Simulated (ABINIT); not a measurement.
# Zero-point renormalisation of the gap of C (Diamond) by perturbation theory, part 3 of 3

Wanted: Fan–Migdal and Debye–Waller terms at the band edges of C (Diamond), and their convergence with the wavevector mesh.

ABINIT 10.8.3; DFT PBEsol, scalar-relativistic, plane waves, PseudoDojo norm-conserving pseudopotentials.

So far. Step 9 (Bands for the sum, k-mesh 16×16×16): Against step 5 (now k-mesh 16×16×16), the gap on the mesh of this run goes from 4.40 eV to 4.06 eV. Step 10 (Self-energy, k-mesh 16×16×16, fine mesh 16×16×16): On the mass shell the zero-point shift moves by +4 meV from the mesh before. The band edge has moved to another point of the mesh, so part of the change comes from another state. The relaxed cell has a = 3.559 Å (conventional setting).

### Step 13. Self-energy on 4×4×4, broadening 1 meV, zcut 0.001 eV

This step: DFT PBEsol, scalar-relativistic, plane waves, PseudoDojo norm-conserving pseudopotentials (ABINIT 10.8.3).

eph_q4-zcut1.abi

```
# electron-phonon self-energy
optdriver 7
eph_task 4
getddb_filepath "merged_DDB"
getdvdb_filepath "merged_DVDB"
getwfk_filepath "nscf4_14o_WFK"
getpot_filepath "gso_POT"
ddb_ngqpt 4 4 4
eph_ngqpt_fine 4 4 4
eph_stern 1
eph_intmeth 1
zcut 0.001 eV
tmesh 0.0 100.0 9
gw_qprange 0
symsigma 1
eph_frohl_ntheta 12
nfreqsp 201
freqspmin -1.0 eV
freqspmax 1.0 eV
prtphdos 0
mixprec 1
boxcutmin 1.1
tolwfr 1.0d-14

# basis, mesh and filling
ecut 41.0
ngkpt 4 4 4
nshiftk 1
shiftk 0.0 0.0 0.0
istwfk *1
occopt 1
nband 14
nstep 100
diemac 9.0
prtebands 0
prtgsr 0

# cell and atoms
acell 4.755087504 4.755087504 4.755087504
rprim 
    -0.7071067812 0.0 0.7071067812
    0.0 0.7071067812 0.7071067812
    -0.7071067812 0.7071067812 0.0
ntypat 1
znucl 6
natom 2
typat 1 1
xred 
    0.5 0.5 0.5
    0.25 0.25 0.25
pp_dirpath "./pseudo"
pseudos "C.upf"
```

Launch:

```console
$ OMP_NUM_THREADS=1 mpirun -n 8 abinit eph_q4-zcut1.abi > eph_q4-zcut1.log
```

The log of the run:

```text
- input  file    -> eph_q4-zcut1.abi
- output file    -> eph_q4-zcut1.abo
- root for input  files -> eph_q4-zcut1i
- root for output files -> eph_q4-zcut1o

 Symmetries : space group Fd -3 m (#227); Bravais cF (face-center cubic)
================================================================================
 Values of the parameters that define the memory need of the present run
     intxc =       0    ionmov =       0      iscf =       7    lmnmax =       4
     lnmax =       4     mgfft =      16  mpssoang =       2    mqgrid =    3001
[...]
tolwfr      1.00000000E-14
            tmesh      0.00000000E+00  1.00000000E+02  9.00000000E+00
            typat      1  1
           xangst     -1.7792814383E+00  1.7792814383E+00  1.7792814383E+00
[...]
xcart     -3.3623546193E+00  3.3623546193E+00  3.3623546193E+00
                      -1.6811773096E+00  1.6811773096E+00  1.6811773096E+00
             xred      5.0000000000E-01  5.0000000000E-01  5.0000000000E-01
                       2.5000000000E-01  2.5000000000E-01  2.5000000000E-01
             zcut      3.67493222E-05 Hartree
            znucl        6.00000

================================================================================
```

Wall time 2.3 s (8 MPI ranks of Arm Neoverse N1, shared host); peak memory 0.07 GiB; 17 s of CPU time.

Numbers from this step:

```
Kohn–Sham gap                      : 4.396 eV
zero-point shift, linearised       : -239 meV
zero-point shift on the mass shell : -478 meV
CBM k                              : 0.25, 0.25, 0
valence shift                      : 109 meV, on the mass shell, 0 K
conduction shift                   : -369 meV, on the mass shell, 0 K
Z of the valence top               : 0.602
Z of the conduction bottom         : 0.47
gap shift at 300 K                 : -484 meV
```

Bands 1 to 4 are filled; E_QP and Z are left blank where the level sits near a pole and the linearised equation fails. Self energy, by row:

```csv
T (K),k1,k2,k3,band,E_KS (eV),E_QP (eV),E_QP - E_KS (eV),Re Sigma(E_KS) (eV),Im Sigma(E_KS) (eV),Z,Fan-Migdal (eV),Debye-Waller (eV)
0,0,0,0,2,10.37,10.44,0.066,0.109,0,0.602,-1.56,1.669
0,0,0,0,3,10.37,10.44,0.066,0.109,0,0.602,-1.56,1.669
0,0,0,0,4,10.37,10.44,0.066,0.109,0,0.602,-1.56,1.669
0,0,0,0,5,15.95,15.81,-0.147,-0.29,0,0.507,-1.82,1.531
0,0,0,0,6,15.95,15.81,-0.147,-0.29,0,0.507,-1.82,1.531
0,0,0,0,7,15.95,15.81,-0.147,-0.29,0,0.507,-1.82,1.531
300,0,0,0,2,10.37,10.44,0.066,0.11,0,0.6,-1.679,1.788
300,0,0,0,3,10.37,10.44,0.066,0.11,0,0.6,-1.679,1.788
300,0,0,0,4,10.37,10.44,0.066,0.11,0,0.6,-1.679,1.788
300,0,0,0,5,15.95,15.81,-0.148,-0.295,-0.001,0.503,-1.935,1.64
300,0,0,0,6,15.95,15.81,-0.148,-0.295,-0.001,0.503,-1.935,1.64
300,0,0,0,7,15.95,15.81,-0.148,-0.295,-0.001,0.503,-1.935,1.64
600,0,0,0,2,10.37,10.44,0.07,0.122,0,0.578,-2.197,2.319
600,0,0,0,3,10.37,10.44,0.07,0.122,0,0.578,-2.197,2.319
600,0,0,0,4,10.37,10.44,0.07,0.122,0,0.578,-2.197,2.319
600,0,0,0,5,15.95,-,-,-0.352,-0.001,-,-2.478,2.126
600,0,0,0,6,15.95,-,-,-0.352,-0.001,-,-2.478,2.126
600,0,0,0,7,15.95,-,-,-0.352,-0.001,-,-2.478,2.126
0,0.25,0.25,0,3,6.176,-,-,0.194,-0.001,-,-1.117,1.311
0,0.25,0.25,0,4,6.176,-,-,0.194,-0.001,-,-1.117,1.311
0,0.25,0.25,0,5,14.77,-,-,-0.369,-0.001,-,-1.203,0.833
300,0.25,0.25,0,3,6.176,-,-,0.198,-0.001,-,-1.207,1.405
300,0.25,0.25,0,4,6.176,-,-,0.198,-0.001,-,-1.207,1.405
300,0.25,0.25,0,5,14.77,-,-,-0.374,-0.001,-,-1.266,0.893
600,0.25,0.25,0,3,6.176,-,-,0.219,-0.001,-,-1.603,1.822
600,0.25,0.25,0,4,6.176,-,-,0.219,-0.001,-,-1.603,1.822
600,0.25,0.25,0,5,14.77,-,-,-0.418,-0.001,-,-1.575,1.158
```

Non-adiabatic Allen-Heine-Cardona theory, fixed cell. The shift of the fundamental gap, on the mass shell by temperature:

```csv
temperature (K),"shift of the fundamental gap, on the mass shell (meV)"
0,-478
100,-478
200,-479
300,-484
400,-495
500,-514
600,-540
700,-570
800,-604
```

This run: changed: zcut 0.001 eV.

Side by side:

```csv
quantity,this run,reference run on the same mesh,difference
gap shift at 300 K (meV),-484,-483,-1
```

### Step 14. Self-energy on 4×4×4, broadening 100 meV, zcut 0.1 eV

Against step 13, at the same geometry, the broadening changes.

eph_q4-zcut100.abi, as its differences from eph_q4-zcut1.abi of step 13:

```diff
@@ -11,3 +11,3 @@
 eph_intmeth 1
-zcut 0.001 eV
+zcut 0.1 eV
 tmesh 0.0 100.0 9
```

Launch:

```console
$ OMP_NUM_THREADS=1 mpirun -n 8 abinit eph_q4-zcut100.abi > eph_q4-zcut100.log
```

The log of the run:

```text
- input  file    -> eph_q4-zcut100.abi
- output file    -> eph_q4-zcut100.abo
- root for input  files -> eph_q4-zcut100i
- root for output files -> eph_q4-zcut100o

 Symmetries : space group Fd -3 m (#227); Bravais cF (face-center cubic)
================================================================================
 Values of the parameters that define the memory need of the present run
     intxc =       0    ionmov =       0      iscf =       7    lmnmax =       4
     lnmax =       4     mgfft =      16  mpssoang =       2    mqgrid =    3001
[...]
tolwfr      1.00000000E-14
            tmesh      0.00000000E+00  1.00000000E+02  9.00000000E+00
            typat      1  1
           xangst     -1.7792814383E+00  1.7792814383E+00  1.7792814383E+00
[...]
xcart     -3.3623546193E+00  3.3623546193E+00  3.3623546193E+00
                      -1.6811773096E+00  1.6811773096E+00  1.6811773096E+00
             xred      5.0000000000E-01  5.0000000000E-01  5.0000000000E-01
                       2.5000000000E-01  2.5000000000E-01  2.5000000000E-01
             zcut      3.67493222E-03 Hartree
            znucl        6.00000

================================================================================
```

Run time: 2.3 s. Hardware: 8 MPI ranks; peak memory 0.07 GiB; 17 s of CPU time.

Numbers from this step:

| Item | Value |
| --- | --- |
| zero-point shift, linearised | -315 meV |
| zero-point shift on the mass shell | -432 meV |
| conduction shift | -323 meV, on the mass shell, 0 K |
| Z of the valence top | 0.8 |
| Z of the conduction bottom | 0.706 |
| gap shift at 300 K | -437 meV |

Bands 1 to 4 are filled. Self energy, by row:

```csv
T (K),k1,k2,k3,band,E_KS (eV),E_QP (eV),E_QP - E_KS (eV),Re Sigma(E_KS) (eV),Im Sigma(E_KS) (eV),Z,Fan-Migdal (eV),Debye-Waller (eV)
0,0,0,0,2,10.37,10.46,0.087,0.109,-0.005,0.8,-1.56,1.669
0,0,0,0,3,10.37,10.46,0.087,0.109,-0.005,0.8,-1.56,1.669
0,0,0,0,4,10.37,10.46,0.087,0.109,-0.005,0.8,-1.56,1.669
0,0,0,0,5,15.95,15.78,-0.176,-0.284,-0.048,0.621,-1.815,1.531
0,0,0,0,6,15.95,15.78,-0.176,-0.284,-0.048,0.621,-1.815,1.531
0,0,0,0,7,15.95,15.78,-0.176,-0.284,-0.048,0.621,-1.815,1.531
300,0,0,0,2,10.37,10.46,0.088,0.11,-0.005,0.799,-1.679,1.788
300,0,0,0,3,10.37,10.46,0.088,0.11,-0.005,0.799,-1.679,1.788
300,0,0,0,4,10.37,10.46,0.088,0.11,-0.005,0.799,-1.679,1.788
300,0,0,0,5,15.95,15.78,-0.178,-0.289,-0.049,0.616,-1.929,1.64
300,0,0,0,6,15.95,15.78,-0.178,-0.289,-0.049,0.616,-1.929,1.64
300,0,0,0,7,15.95,15.78,-0.178,-0.289,-0.049,0.616,-1.929,1.64
600,0,0,0,2,10.37,10.47,0.095,0.121,-0.006,0.781,-2.198,2.319
600,0,0,0,3,10.37,10.47,0.095,0.121,-0.006,0.781,-2.198,2.319
600,0,0,0,4,10.37,10.47,0.095,0.121,-0.006,0.781,-2.198,2.319
600,0,0,0,5,15.95,15.76,-0.195,-0.342,-0.063,0.57,-2.469,2.126
600,0,0,0,6,15.95,15.76,-0.195,-0.342,-0.063,0.57,-2.469,2.126
600,0,0,0,7,15.95,15.76,-0.195,-0.342,-0.063,0.57,-2.469,2.126
0,0.25,0.25,0,3,6.176,6.28,0.104,0.149,-0.083,0.702,-1.163,1.311
0,0.25,0.25,0,4,6.176,6.28,0.104,0.149,-0.083,0.702,-1.163,1.311
0,0.25,0.25,0,5,14.77,14.54,-0.228,-0.323,-0.083,0.706,-1.156,0.833
300,0.25,0.25,0,3,6.176,6.282,0.106,0.152,-0.084,0.699,-1.253,1.405
300,0.25,0.25,0,4,6.176,6.282,0.106,0.152,-0.084,0.699,-1.253,1.405
300,0.25,0.25,0,5,14.77,14.54,-0.23,-0.327,-0.084,0.704,-1.22,0.893
600,0.25,0.25,0,3,6.176,6.29,0.114,0.171,-0.097,0.667,-1.65,1.822
600,0.25,0.25,0,4,6.176,6.29,0.114,0.171,-0.097,0.667,-1.65,1.822
600,0.25,0.25,0,5,14.77,14.52,-0.247,-0.367,-0.099,0.674,-1.524,1.158
```

Non-adiabatic Allen-Heine-Cardona theory, fixed cell. Shift of the fundamental gap, on the mass shell against temperature:

```csv
temperature (K),"shift of the fundamental gap, on the mass shell (meV)"
0,-432
100,-432
200,-433
300,-437
400,-447
500,-465
600,-488
700,-516
800,-548
```

This run: changed: zcut 0.1 eV.

The two runs compared:

```csv
quantity,this run,reference run on the same mesh,difference
zero-point shift on the mass shell (meV),-432,-478,46
"conduction shift (meV, on the mass shell, 0 K)",-323,-369,46
gap shift at 300 K (meV),-437,-483,46
```

The two runs differ clearly in the conduction shift: -323 meV, on the mass shell, 0 K against -369 meV, on the mass shell, 0 K.

### Step 15. What came out

- Kohn–Sham gap: 4.06 eV
- zero-point shift of the gap, 4×4×4 wavevectors: -478 meV on the mass shell, -240 meV linearised
- zero-point shift of the gap, 8×8×8 wavevectors: -319 meV on the mass shell, -276 meV linearised
- zero-point shift of the gap, 12×12×12 wavevectors: -322 meV on the mass shell, -288 meV linearised
- zero-point shift of the gap, 16×16×16 wavevectors: -318 meV on the mass shell, -288 meV linearised
- shift at 300 K, densest mesh: -325 meV

Zero-point motion shifts the gap of C (Diamond) by -318 meV on the densest mesh, 8 % of the Kohn–Sham gap, and heating to 300 K adds -7 meV. The cell is of space group Fd-3m. On the densest mesh the valence top moves by +127 meV and the conduction bottom by -191 meV at 0 K. The last refinement of the mesh changed the shift by +4 meV, which is small against the shift. On the 4×4×4 and 12×12×12 mesh the band edge falls on another point than on the densest one, so the state is not quite the same. The crystal is not polar, so the switch for the Fröhlich term changes only how the one point q = Γ is weighted, which fades as the mesh grows. Thermal expansion and anharmonic terms are left out, and cutoffs and meshes are modest. On the mass shell means the self-energy taken at the Kohn–Sham level; linearised means that value times the weight Z.

[Launcher and loader lines and one remark on files are left out of these logs.]

[Logs are printed without paths, hosts, clocks, repeated set-up lines and the standing remarks that a program may print on its own settings, such as how far it seeks lower states.]

[Hosts, paths, dates, database ids (printed as entryN), source tags and the programs' standing remarks are cut or masked in the printed files.]
